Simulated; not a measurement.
## Formation energy and levels of the substitutional impurity As_O in ThTi2O6 (C2/m)

Charge states of As_O in ThTi2O6 (C2/m), set against the band edges. Model: a cell of 72 host atoms with 1 O taken out and 1 As put in.

Main program and level: unnamed code; place-levels on PBEsol runs: charge-transition levels and formation energies with image-charge correction and potential alignment at the atomic sites; PAW set soft_1.

### 1. Starting point

The cell holds 72 atoms: 8 Th, 16 Ti, 47 O and 1 As. Its edges and angles: a = 7.618 Å, b = 10.564 Å, c = 13.084 Å, α = 71.9°, β = 73.1°, γ = 68.9°. It derives from ThTi2O6 (space group C2/m). Nearest the centre at fractional (0.362, 0.575, 0.701): As31 at 0.00 Å, Ti29 at 1.97 Å, Ti65 at 1.97 Å, Ti12 at 2.10 Å, O14 at 2.54 Å, O50 at 2.54 Å, O69 at 2.63 Å, O33 at 2.63 Å.

Coordinates:

```xyz
72
Lattice="0.0000 -7.6176 0.0000 -9.8532 -3.8088 0.0370 -2.9386 -3.8088 -12.1679" Properties=species:S:1:pos:R:3 pbc="T T T"
Th    0.0000    0.0000    0.0000
Ti   -1.8246   -1.9044   -2.3883
Ti   -4.5713   -5.7132   -3.6772
O    -1.3287   -3.8088   -2.4441
O    -5.0672   -3.8088   -3.6214
O    -1.1595   -1.9044   -0.6417
O    -2.7883   -5.7132   -4.1853
O    -3.6076   -1.9044   -1.8801
O    -5.2365   -5.7132   -5.4238
Th   -1.4693   -1.9044   -6.0840
Ti   -3.2939   -3.8088   -8.4722
Ti   -6.0406   -7.6176   -9.7612
O    -2.7980   -5.7132   -8.5281
O    -6.5364   -5.7132   -9.7053
O    -2.6287   -3.8088   -6.7257
O    -4.2576   -7.6176  -10.2693
O    -5.0769   -3.8088   -7.9641
O    -6.7057   -7.6176  -11.5077
Th   -4.9266   -1.9044    0.0185
Ti   -6.7512   -3.8088   -2.3698
Ti   -9.4979   -7.6176   -3.6587
O    -6.2554   -5.7132   -2.4256
O    -9.9938   -5.7132   -3.6029
O    -6.0861   -3.8088   -0.6232
O    -7.7149   -7.6176   -4.1668
O    -8.5342   -3.8088   -1.8617
O   -10.1631   -7.6176   -5.4053
Th   -6.3959   -3.8088   -6.0655
Ti   -8.2205   -5.7132   -8.4537
Ti  -10.9672   -9.5221   -9.7427
As   -7.7247   -7.6176   -8.5096
O   -11.4631   -7.6176   -9.6869
O    -7.5554   -5.7132   -6.7072
O    -9.1842   -9.5221  -10.2508
O   -10.0035   -5.7132   -7.9456
O   -11.6324   -9.5221  -11.4892
Th    0.0000   -3.8088    0.0000
Ti   -1.8246   -5.7132   -2.3883
Ti   -4.5713   -9.5221   -3.6772
O    -1.3287   -7.6176   -2.4441
O    -5.0672   -7.6176   -3.6214
O    -1.1595   -5.7132   -0.6417
O    -2.7883   -9.5221   -4.1853
O    -3.6076   -5.7132   -1.8801
O    -5.2365   -9.5221   -5.4238
Th   -1.4693   -5.7132   -6.0840
Ti   -3.2939   -7.6176   -8.4722
Ti   -6.0406  -11.4265   -9.7612
O    -2.7980   -9.5221   -8.5281
O    -6.5364   -9.5221   -9.7053
O    -2.6287   -7.6176   -6.7257
O    -4.2576  -11.4265  -10.2693
O    -5.0769   -7.6176   -7.9641
O    -6.7057  -11.4265  -11.5077
Th   -4.9266   -5.7132    0.0185
Ti   -6.7512   -7.6176   -2.3698
Ti   -9.4979  -11.4265   -3.6587
O    -6.2554   -9.5221   -2.4256
O    -9.9938   -9.5221   -3.6029
O    -6.0861   -7.6176   -0.6232
O    -7.7149  -11.4265   -4.1668
O    -8.5342   -7.6176   -1.8617
O   -10.1631  -11.4265   -5.4053
Th   -6.3959   -7.6176   -6.0655
Ti   -8.2205   -9.5221   -8.4537
Ti  -10.9672  -13.3309   -9.7427
O    -7.7247  -11.4265   -8.5096
O   -11.4631  -11.4265   -9.6869
O    -7.5554   -9.5221   -6.7072
O    -9.1842  -13.3309  -10.2508
O   -10.0035   -9.5221   -7.9456
O   -11.6324  -13.3309  -11.4892
```

Screening for the image-charge correction: ε∞ = principal values (5.17, 5.68, 5.77), ε0 = principal values (19.78, 32.54, 40.35), computed on the host (DFPT, PBEsol).

The cell's shortest repeat is 7.6 Å.

### 2. What was run first

A transition level is the Fermi level at which two charge states cost the same, so each charge needs its own total energy, at its own relaxed structure.

Random displacements of about 0.05 Å break the site symmetry at the start, so that the relaxation can reach a distorted minimum if there is one. Forces are taken at the zone centre alone. The cell holds 1 electron more than the neutral one, with a uniform background that keeps it neutral on the whole.

One of the inputs; charge, spin and start change from state to state.

qm1.relax/input.yaml

```yaml
crystal:
  lattice:
    - [0.0, -3.80882009, 0.0]
    - [-4.92662436, -1.90441005, 0.01848505]
    - [-1.46928138, -1.90441005, -6.08396302]
  atoms:
    - { symbol: Th, position: [0.0, 0.0, 0.0] }
    - { symbol: Ti, position: [0.176814, 0.253052, 0.39332] }
    - { symbol: Ti, position: [0.823186, 0.746948, 0.60668] }
    - { symbol: O, position: [0.724027, 0.149763, 0.402183] }
    - { symbol: O, position: [0.275973, 0.850237, 0.597817] }
    - { symbol: O, position: [0.345101, 0.203703, 0.106094] }
    - { symbol: O, position: [0.975249, 0.360478, 0.689024] }
    - { symbol: O, position: [0.024751, 0.639522, 0.310976] }
    - { symbol: O, position: [0.654899, 0.796297, 0.893906] }
  supercell: [2, 2, 2]
  defects: [{ substitution: { at: 30, symbol: As } }]
total_charge: -1
basis:
  ecutwfc: 420
  xc_grid: 2
hamiltonian:
  xc: pbesol
  pseudopotentials: { kind: paw, paw: { folder: soft_1 }, xc_functional: pbe }
kpoints:
  mp_grid: { grid: [1, 1, 1] }
scf:
  occupations: { method: fixed }
  max_iter: 60
output:
  forces: true
  charged_corrections:
    epsilon: [[5.55, 0.0, 0.29], [0.0, 5.68, 0.0], [0.29, 0.0, 5.39]]
    static_epsilon: [[24.55, 0.0, 6.17], [0.0, 40.35, 0.0], [6.17, 0.0, 27.77]]
    defect_position: [0.362013, 0.574881, 0.701092]
relax:
  f_tol: 0.02
  max_steps: 60
  random_displacement: { amplitude: 0.05, seed: 7849 }
checkpoint:
  write: "../qm1.relax.run"
  compress: false
  write_wavefunctions: true
  write_every: 100000
```

Command:

```console
> dft run input.yaml --threads 4 --pin off --max-ram 17899MiB --backend cpu --events-out ev --progress --plain --runs-dir out
```

The relaxed structure is kept and the sampling changed to a 2×2×2 shifted mesh.

The run of this state that the levels use, under PBEsol:

qm1.semi/input.yaml

```yaml
crystal:
  checkpoint: "../qm1.relax.run"
  host: checkpoint
total_charge: -1
basis:
  ecutwfc: 420
  xc_grid: 2
hamiltonian:
  xc: pbesol
  pseudopotentials: { kind: paw, paw: { folder: soft_1 }, xc_functional: pbe }
kpoints:
  mp_grid: { grid: [2, 2, 2], shift: [0.5, 0.5, 0.5] }
scf:
  occupations: { method: fermi_dirac, width: 0.01 }
  max_iter: 60
output:
  forces: true
  charged_corrections:
    epsilon: [[5.55, 0.0, 0.29], [0.0, 5.68, 0.0], [0.29, 0.0, 5.39]]
    static_epsilon: [[24.55, 0.0, 6.17], [0.0, 40.35, 0.0], [6.17, 0.0, 27.77]]
    defect_position: [0.362013, 0.574881, 0.701092]
  eigenvalues: true
  eigenstates: { localisation: true }
  populations: true
checkpoint:
  read: "../qm1.relax.run"
  write: "../qm1.semi.run"
  compress: false
  write_wavefunctions: false
  write_every: 100000
```

Relaxations under PBEsol at the zone centre alone; times on 4 threads of Arm Neoverse V2, shared host:

```tsv
charge	moment (μB)	occupations	outcome	steps	largest displacement against the far atoms (Å)	time
−1	0	fixed	converged	21	1.40	2.4 min
0	1	fixed	not converged	-	-	64 s
0	1	fermi-dirac	converged	30	1.79	9.4 min
```

Single points under PBEsol at a 2×2×2 shifted mesh; times on 4 threads of Arm Neoverse V2, shared host:

```tsv
charge	moment (μB)	occupations	outcome	time
−1	0	fermi-dirac	converged	2 min
0	1	fermi-dirac	converged	5.4 min
```

Distances (Å) from As31 to the nearest atoms after relaxation with PBEsol:

```tsv
charge	moment (μB)	1.	2.	3.	4.	5.	6.
−1	0	Ti 2.40	Ti 2.40	Ti 2.67	O 2.68	O 2.68	O 2.87
0	1	O 2.41	O 2.46	Ti 2.57	Ti 2.58	O 2.81	Ti 2.81
```

### 3. place-levels, PBEsol

A charged cell interacts with its images and the background, and its potential has another zero than the host's. place-levels removes the first by a point-charge model, screened by the static dielectric constant since the ions have relaxed around the charge, and the second by comparing potentials at atoms far from the defect.

The host is a run of the defect-free crystal in the same cutoffs, grids and k-points, so that basis and sampling errors cancel in part in the differences. The host is run in a cell of 9 atoms on a matching mesh. Its band edges are searched through the zone by a band path, so the gap is smaller than, or equal to, that on the mesh. Chemical potentials are energies per atom of O (O2 molecule) and As (grey arsenic (A7)), run with the same functional and cutoff.

levels.semi.yaml

```yaml
host:
  run: host.semi.run
states: [qm1.semi.run, q0_M1.semi.run]
geometry_from:
  qm1.semi.run: qm1.relax.run
  q0_M1.semi.run: q0_M1.relax_smeared.run
  host.semi.run: host.relax.run
chemical_potentials:
  O:
    energy: -558.291301
    dataset: <sha256 of the dataset>
  As:
    energy: -4813.029612
    dataset: "<sha256 of the dataset>"
```

Command:

```console
> dft place-levels levels.semi.yaml -- --threads 4 --pin off --max-ram 17899MiB
```

Log:

```text
(0/-1) 2.226 eV above the valence edge, 0.759 eV under the conduction edge
formation energy of charge 0: +7.694 eV with the Fermi level at the valence edge
formation energy of charge -1: +9.919 eV with the Fermi level at the valence edge
  edges by pbesol, gap 2.985 eV; the host is sampled to repeats of 21.13 Å
  the defect's cells are sampled to repeats of 21.13 Å, like sampling
  charge 0: +0.000 eV for its dipole among its images, +0.000 omitted
  charge -1: -175354.8287 eV with its correction of -0.138 eV, at epsilon [[24.55, 0, 6.17], [0, 40.35, 0], [6.17, 0, 27.77]], aligned at sites: +0.1991 eV, mean over 57 atomic sites at or beyond 3.81 Å from the host's site at [0.3627, 0.5744, 0.7001] by the [...]
  of states[1] (q0_M1.semi.run): its sublattices stand up to 0.0623 Å off the host's, which by the two runs' forces adds about +0.09 eV to its energy against the host's, and moves the band edges: relax the crystal first, and build the cells on it; [...]
  of states[0] (qm1.semi.run): how wide its charge is, is not read beside other atoms or cores, and a band state would take no correction. [...]
```

It took 0.14 s on 4 threads of Arm Neoverse V2, shared host.

Levels between the charges placed, in eV above the valence top:

```tsv
	gap (eV)	(0/−1)
PBEsol	2.99	2.23
```

Corrections by state:

```tsv
charge	moment (μB)	image terms and alignment (eV)	band filling (eV)	ε used	over the lowest of its charge, as the program ranks them, band filling apart (eV)
0	1.0	0.000	-	-	0.000
−1	0.0	-0.138	-	principal values (19.78, 32.54, 40.35)	0.000
```

From the program's caveats on the states, each cut to its opening words:

- charge 0 (1 μB): its sublattices stand up to 0.0623 Å off the host's, which by the two runs' forces adds about +0.09 eV to its energy against the host's, and moves the band [...]
- charge 0 (1 μB): its displacements don't fall off away from the defect: farther atoms stand 0.073 Å off the host's places
- charge −1: how wide its charge is, is not read beside other atoms or cores, and a band state would take no correction
- charge −1: the host's ions (past the first shell or, of a walk that freed a part, those that it held) aren't shown at rest: they stand up to 0.615 Å off their sites, 1.94 [...]
- charge −1: its sublattices stand up to 0.0509 Å off the host's, which by the two runs' forces adds about +0.06 eV to its energy against the host's, and moves the band [...]

Chemical potentials of the elements' reference phases, run alike. Formation energy by charge state (elemental references; gap 2.99 eV):

```tsv
charge	at valence top (eV)	at conduction bottom (eV)	correction included (eV)
0	7.69	7.69	0.00
−1	9.92	6.93	-0.14
```

(Fermi level (eV), lowest formation energy (eV)): (0.00, 7.69), (0.27, 7.69), (0.54, 7.69), (0.81, 7.69), (1.08, 7.69), (1.36, 7.69), (1.63, 7.69), (1.90, 7.69), (2.17, 7.69), (2.44, 7.48), (2.71, 7.21), (2.99, 6.93)

Transition levels lie at 2.23 eV (0/−1) above the valence top.

### 4. Results

| Quantity | Value |
| --- | --- |
| gap of the host | 2.99 eV (PBEsol) |
| level (0/minus 1) | 2.23 eV above the valence top |
| lowest of the charges placed, just above the valence top (0.02 eV) | 0 |
| lowest of the charges placed, just below the conduction bottom (0.02 eV) | −1 |
| lowest formation energy at mid-gap of the charges run, elemental references | 7.69 eV |

Of the charges placed (−1 and 0), the lowest changes at 2.23 eV (0/−1) above the valence top, in a gap of 2.99 eV. Charges above 0 and below −1 were not placed, so these runs say nothing of levels that involve them. States placed: 0 at 1 μB; −1 at 0 μB. Other spin states or structures, where not listed, weren't placed. At charge −1 and 0 the atom put in ends up to 1.8 Å from its starting place, so the name tells the start alone and the levels can join different sites. As is taken at its element; compounds, which aren't counted here, bound the chemical potentials and would shift these formation energies. Limits: the images are only 7.6 Å apart; PBEsol makes the gap too small and tends to spread out bound carriers; where a gas molecule sets a chemical potential or the host's formation energy, its binding is uncorrected; spin–orbit coupling, which can matter with heavy atoms, is left out; force components of up to 0.41 eV/Å remain in a run at the final settings.

[Logs are printed without paths, hosts, clocks, repeated set-up lines and the standing remarks that a program may print on its own settings, such as how far it seeks lower states.]

[Hosts, paths, dates, database ids (printed as entryN), source tags and the programs' standing remarks are cut or masked in the printed files.]

[Where a table of states has a column of steps, it counts the stored structures, which are thinned; the runs took as many ionic steps or more.]

[A defect's name tells the site on which it was built; relaxed atoms can leave that site.]

[For some hosts the program warned that the k-mesh of the response run may be too coarse for force constants and the static dielectric constant; such warnings are not shown here.]
